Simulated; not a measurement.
# K2TiF6 (P-3m1): V_K-H, q = 0, part 2 of 2

Aim: the structure, spin and electronic states of V_K-H in K2TiF6 (P-3m1) with charge 0. The model is a cell of 54 host atoms with 1 K taken out and 1 H put in.

Plane-wave PAW DFT, PBEsol; relaxation and single points of a defect supercell.

So far. Step 2 (Relaxation, PBEsol): Among the atoms that came to bonding distance: F47–H54 1.16 Å (from 2.62).

### 3. Single point on the relaxed structure

Level of this step: plane-wave PAW DFT, PBEsol; single point of a neutral defect supercell on the structure relaxed with PBEsol.

Defect states can disperse in a cell of this size, so the energy is taken again at a 2×2×2 shifted mesh, on the relaxed structure. This run also reports how far each state near the gap is spread.

The sampling is now a 2×2×2 shifted mesh.

File q0.point/input.yaml:

```yaml
crystal:
  checkpoint: "../q0.relax.run"
  host: checkpoint
basis:
  ecutwfc: 420
  xc_grid: 2
hamiltonian:
  xc: pbesol
kpoints:
  mp_grid: { grid: [2, 2, 2], shift: [0.5, 0.5, 0.5] }
scf:
  occupations: { method: fermi_dirac, width: 0.01 }
  max_iter: 80
output:
  forces: true
  eigenvalues: true
  charged_corrections:
    epsilon: [2.35, 2.35, 2.3]
    static_epsilon: [9.46, 9.46, 10.69]
    defect_position: [0.666667, 0.666667, 0.650094]
  eigenstates: { localisation: true }
  populations: true
  band_densities: [{ bands: [v1, v1] }, { bands: [c1, c1] }]
  write_density: true
  write_potential: true
  volumetric_format: npy
checkpoint:
  read: "../q0.relax.run"
  write: "../q0.point.run"
  compress: false
  write_wavefunctions: false
  write_every: 100000
```

The run is started by

```bash
dft run input.yaml --threads 4 --pin off --max-ram 7536MiB --backend cpu --events-out ev --progress --plain --runs-dir out
```

Numbers of over 12 decimals in the logs are rounded to 6 here.

What it wrote:

```text
[...]
crystal.checkpoint: the structure is that of <dir>, a `relax` run, at its step 15: its result, under pbesol at a charge of 0 e; 54 atoms read, 0 with a starting moment; crystal.structure_sha256 for this input is
[...]
Crystal: 54 atoms, lattice volume = 785.695 Å³
Basis set: ecut = 420 eV, 15427 PW (Γ), exchange–correlation on 144×144×128 points (8 copies of the dense FFT grid, shifted against one another)
Bands: 266, of which v1, the nominal top of the filled ones, is band 212 counted from 1 (211 counted from 0)
Symmetry: 1 space group operations
[...]
k-points: 4 of 8 (time reversal used)
[...]
Stability of the state it starts from, as read at its close in the unpolarized treatment: not read negative (Ritz values of 1 − χ₀K, real part plus size of imaginary part, from 1.1 to 1.1, by its mixing steps under no symmetry)
[...]
iter 1 solved again at ethr=2.63e-8 eV; its pass at ethr=3.10e-3 eV (dr2=1.11e-4 eV) is discarded
[...]
SCF iter   4: F=-60424.251024 eV  HF=-60424.251024 eV  |F-HF|=7.97e-9  |Δ(HF+E_count)|=   5.83e-8  Δρ=1.84e-6  dr2=2.38e-8  ethr=2.36e-11  ⟨swp⟩=8.8  Hψ=6139  notcnv=0
SCF 1 converged in 4 iterations: F = -60424.251024 eV  dr2 = 2.38e-8
[...]
WARN: The input density's exchange-correlation potential varies sharply where the density is thin. Do not read a vacuum level from v_tot or v_xc, or from such a field of the output density. [...]
SCF converged after 4 iterations
Free energy (F): -60424.251024 eV
[...]
Internal energy: -60424.251024 eV  (E = F + TS)
E sigma→0 (E₀):  -60424.251024 eV
Fermi energy:    3.701287 eV
[...]
--- Forces (eV/Å), atoms counted from 1 ---
  atom   1  K     -0.00027707    -0.00118224    -0.00278301
  atom   2  K      0.00107767    -0.00005264    -0.00229704
  [... 15 atoms left out ...]
  atom  18  F     -0.00008399     0.00021143     0.00068320
  [... 18 atoms left out ...]
  atom  37  F     -0.00061659     0.00047278     0.00024339
  [... 3 atoms left out ...]
  atom  41  F      0.00152595     0.00291161    -0.00295792
  [... 2 atoms left out ...]
  atom  44  F     -0.00100313     0.00008952    -0.00028703
  [... 1 atom left out ...]
  atom  46  F     -0.00037533     0.00003204     0.00042818
  atom  47  F     -0.00262296    -0.00149542    -0.00273373
  [... 2 atoms left out ...]
  atom  50  F      0.00049249    -0.00080820    -0.00089347
  atom  51  F     -0.00057883     0.00043421     0.00030517
  atom  52  F      0.00101531    -0.00062534    -0.00050984
  [... 1 atom left out ...]
  atom  54  H      0.00069948     0.00022846     0.00284129
  max |Σ_I F_I| component: 2.54e-5 eV/Å
--- Band table (eV) ---
[...]
[... further k-points left out ...]
--- Löwdin populations: 54 sites ---
  site symbol       q [e]
     0      K      8.1758
     1      K      8.1761
  [... 15 atoms left out ...]
    17      F      7.4859
  [... 18 atoms left out ...]
    36      F      7.4826
  [... 3 atoms left out ...]
    40      F      7.4520
  [... 2 atoms left out ...]
    43      F      7.4827
  [... 1 atom left out ...]
    45      F      7.4867
    46      F      7.4518
  [... 2 atoms left out ...]
    49      F      7.4888
    50      F      7.4798
    51      F      7.4830
  [... 1 atom left out ...]
    53      H      0.5639
  spilling = 0.003020 (of n_electrons = 424.000000)
--- Band densities, each state counted as filled ---
  window                                       electrons  max residual (eV)  cut levels
  bands: [v1, v1]                               2.000000             3.0e-9           0
  bands: [c1, c1]                               2.000000             1.2e-4           0
```

Run time: 70 s. Hardware: 4 threads of Arm Neoverse V1, shared host; peak memory 3.8 GiB.

Reading the cycles: dr2 is the Hartree energy of the density residual (eV), the measure of convergence; HF is the Harris–Foulkes estimate of the energy, which meets the free energy F at convergence.

Under PBEsol at a 2×2×2 shifted mesh the largest force component on this structure is 0.01 eV/Å.

States next to the filling edge at the first k-point, on the run's own zero (eigenstates.tsv). The participation number counts the atoms that a state is spread over, of 54; bands count from 0.

```csv
spin,band,energy (eV),occupation,participation,largest share on,share
both,206,1.276,2.00,19.0,F13,0.09
both,207,1.298,2.00,18.6,F16,0.12
both,208,1.316,2.00,15.5,F25,0.14
both,209,1.353,2.00,11.2,F16,0.18
both,210,1.371,2.00,10.4,F10,0.16
both,211,1.419,2.00,13.4,F13,0.13
both,212,5.991,0.00,2.2,Ti9,0.66
both,213,6.019,0.00,3.3,Ti35,0.43
both,214,6.031,0.00,2.1,Ti35,0.68
both,215,6.069,0.00,3.2,Ti9,0.46
both,216,6.128,0.00,2.1,Ti9,0.68
```

Under PBEsol at the first k-point of a 2×2×2 shifted mesh, the highest filled state is spread over 13 of 54 atoms, and the lowest empty one, 4.57 eV above it, is spread over 2 of 54 atoms.

Valence electrons by atom (Löwdin), nearest atoms first, with the excess over far atoms of the same element, which can also hold differences between inequivalent host sites (the log counts sites from 0):

```csv
atom,distance from the centre (Å),electrons,excess
H54,2.31,0.564,-
F47,2.60,7.452,-0.039
F41,2.61,7.452,-0.039
F50,2.93,7.489,-0.002
F37,2.94,7.483,-0.008
F44,2.94,7.483,-0.008
F51,2.96,7.480,-0.011
F52,3.00,7.483,-0.008
```

Smooth density of the highest filled band in the ac plane at fractional y = 0.667, through the centre, with atoms of K and Ti and F within 0.45 Å of it.

Ten steps, logarithmic in the rise over the least value, from '_' (0.00 Å⁻³) to '@' (0.26 Å⁻³), each cell a mean:
```
__________________________....__________________________
__________________________::--..________________________
________________________..--::__________________________
__________________________....__________________________
________________________________________________________
__________..____________________________________________
______..::--::..________________________________________
______::**##++::________________________________________
____..==%%@@**::________________________________________
____--##@@##--..________________________________________
____::++##++..__________________________________________
____..::--::______________......________________________
________________________::==++--..______________________
______________________..--%%%%++::______________________
____________________..==##@@%%==..______________________
____________________..==##%%==..________________________
______________________::====::__________________________
________________________....____________________________
________________________________________________________
________..::..__________________________________________
________--==::__________________________________________
______..==--____________________________________________
______..::..____________________________________________
________________________________________________________
```
Columns run along a (9.9 Å), rows up along c (9.3 Å). Atoms in or near the plane, at fractional coordinates: K at (0.00, 0.36), K at (0.67, 0.15), Ti at (0.33, 0.01), F at (0.48, 0.39), F at (0.17, 0.12), K at (0.01, 0.86), Ti at (0.33, 0.51), F at (0.49, 0.90), F at (0.16, 0.62).

Smooth density of the lowest empty band in the ac plane at fractional y = 0.667, through the centre, with atoms of K and Ti and F within 0.45 Å of it.

Ten steps, logarithmic in the rise over the least value, from '0' (-0.02 × 1e-3 Å⁻³) to '9' (4.44 × 1e-3 Å⁻³), each cell a mean:
```
1100124799500110010023345543
1101124687201111011123333321
3101112444211110111233332113
2111111222111110011233332123
1211001111100000011123322111
1111000000000000001112221111
1110000000000000000011111111
1100100000000000000001111111
1001210011100000000000111111
1001111111110000000000011111
0000000112110000000000000110
0000000123210000001000000000
1110000122210000001000000000
1110000111100100000110010001
2100000111001110001000000112
3210000000000110000000111123
3210000000000000000001111113
1100000000000000111001111111
1110000011110001111111111222
2111111112211101121110111122
0101311124442110111111222211
1001211027864210011012345541
2111011059974210010023456653
2110112589852110011023456654
```
Columns run along a (9.9 Å), rows up along c (9.3 Å). Atoms in or near the plane, at fractional coordinates: K at (0.00, 0.36), K at (0.67, 0.15), Ti at (0.33, 0.01), F at (0.48, 0.39), F at (0.17, 0.12), K at (0.01, 0.86), Ti at (0.33, 0.51), F at (0.49, 0.90), F at (0.16, 0.62).

Electrostatic potential energy in the ac plane at fractional y = 0.667, through the centre, with atoms of K and Ti and F within 0.45 Å of it. With pseudopotentials it is smooth inside the atoms' cores, unlike the true potential.

Values in eV, 13 rows by 16 columns, each cell a mean:
```
 -9   3   7   4 -16 -28 -15 -21 -17   8   9   9   9   9   6  -4
-37 -11   6   8   5   2   4 -25 -24   8  10  10  10   8   0 -30
-24  -3   8  10  10  10  10   9   9  11  11  10  10   8   3 -17
  5   7   6   9  10  10  10  11  11  10  10  10  10   9   8   6
  9   3 -30 -20   4   3   6   9  10  10  10  10  10  10  10   9
  9   6 -18 -15 -17 -28 -12   6  10  11  11  10  10  10  10   9
  4   7   8   0 -28 -36 -21   1   8  11  11  11  10   9   8   5
-26  -3   7   6  -6 -14  -8 -33 -21  10  10  10  10   8   2 -22
-36  -8   7   9   8   8   6 -16  -8   9   8   9   9   8  -2 -32
 -6   4   9  10  10  10  10  10   8   4  -4  -1   6   8   5  -4
  8   7 -10  -5   8   7   8   9   7 -11 -36 -29   0   8   9   8
 10   4 -32 -28  -6 -14  -3   6   6  -7 -29 -22   2   8  10  10
  8   8   2  -3 -26 -36 -24   3   8   6   3   4   7   9   9   8
```
Columns run along a (9.9 Å; values clipped at the 3rd and 97th percentile), rows up along c (9.3 Å). Atoms in or near the plane, at fractional coordinates: K at (0.00, 0.36), K at (0.67, 0.15), Ti at (0.33, 0.01), F at (0.48, 0.39), F at (0.17, 0.12), K at (0.01, 0.86), Ti at (0.33, 0.51), F at (0.49, 0.90), F at (0.16, 0.62).

### 4. Outcome

* charge: 0
* total moment: none, the run has no spin polarisation
* energy gained in the first finished relaxation of this state as set up: 2.23 eV, from the start as set up
* largest displacement from the places given at the start: 1.27 Å
* atoms nearest to the centre: H 2.31, F 2.60, F 2.61, F 2.93, F 2.94, F 2.94, F 2.96 Å
* highest filled state at the first k-point: spread over 13 of 54 atoms
* lowest empty state at the first k-point: 4.57 eV above it, spread over 2 of 54 atoms

In words: At charge 0 the cell relaxes by 2.23 eV from its start (a figure that depends in part on that start) in its first finished relaxation; after the last one (PBEsol) atoms stand up to 1.27 Å from the places given at the start; at the first k-point the highest filled state is spread over 13 of 54 atoms and the lowest empty one lies 4.57 eV above it. The energy fell by 2.234 eV from the randomly displaced start; against the sites as typed, H54 ends farthest off, by 1.27 Å, once the mean shift is taken out. What this leaves open: PBEsol makes the gap too small and tends to spread out bound carriers.

[Logs are printed without paths, hosts, clocks, repeated set-up lines and the standing remarks that a program may print on its own settings, such as how far it seeks lower states.]

[Hosts, paths, dates, database ids (printed as entryN), source tags and the programs' standing remarks are cut or masked in the printed files.]

[A defect's name tells the site on which it was built; relaxed atoms can leave that site.]

[For some hosts the program warned that the k-mesh of the response run may be too coarse for force constants and the static dielectric constant; such warnings are not shown here.]
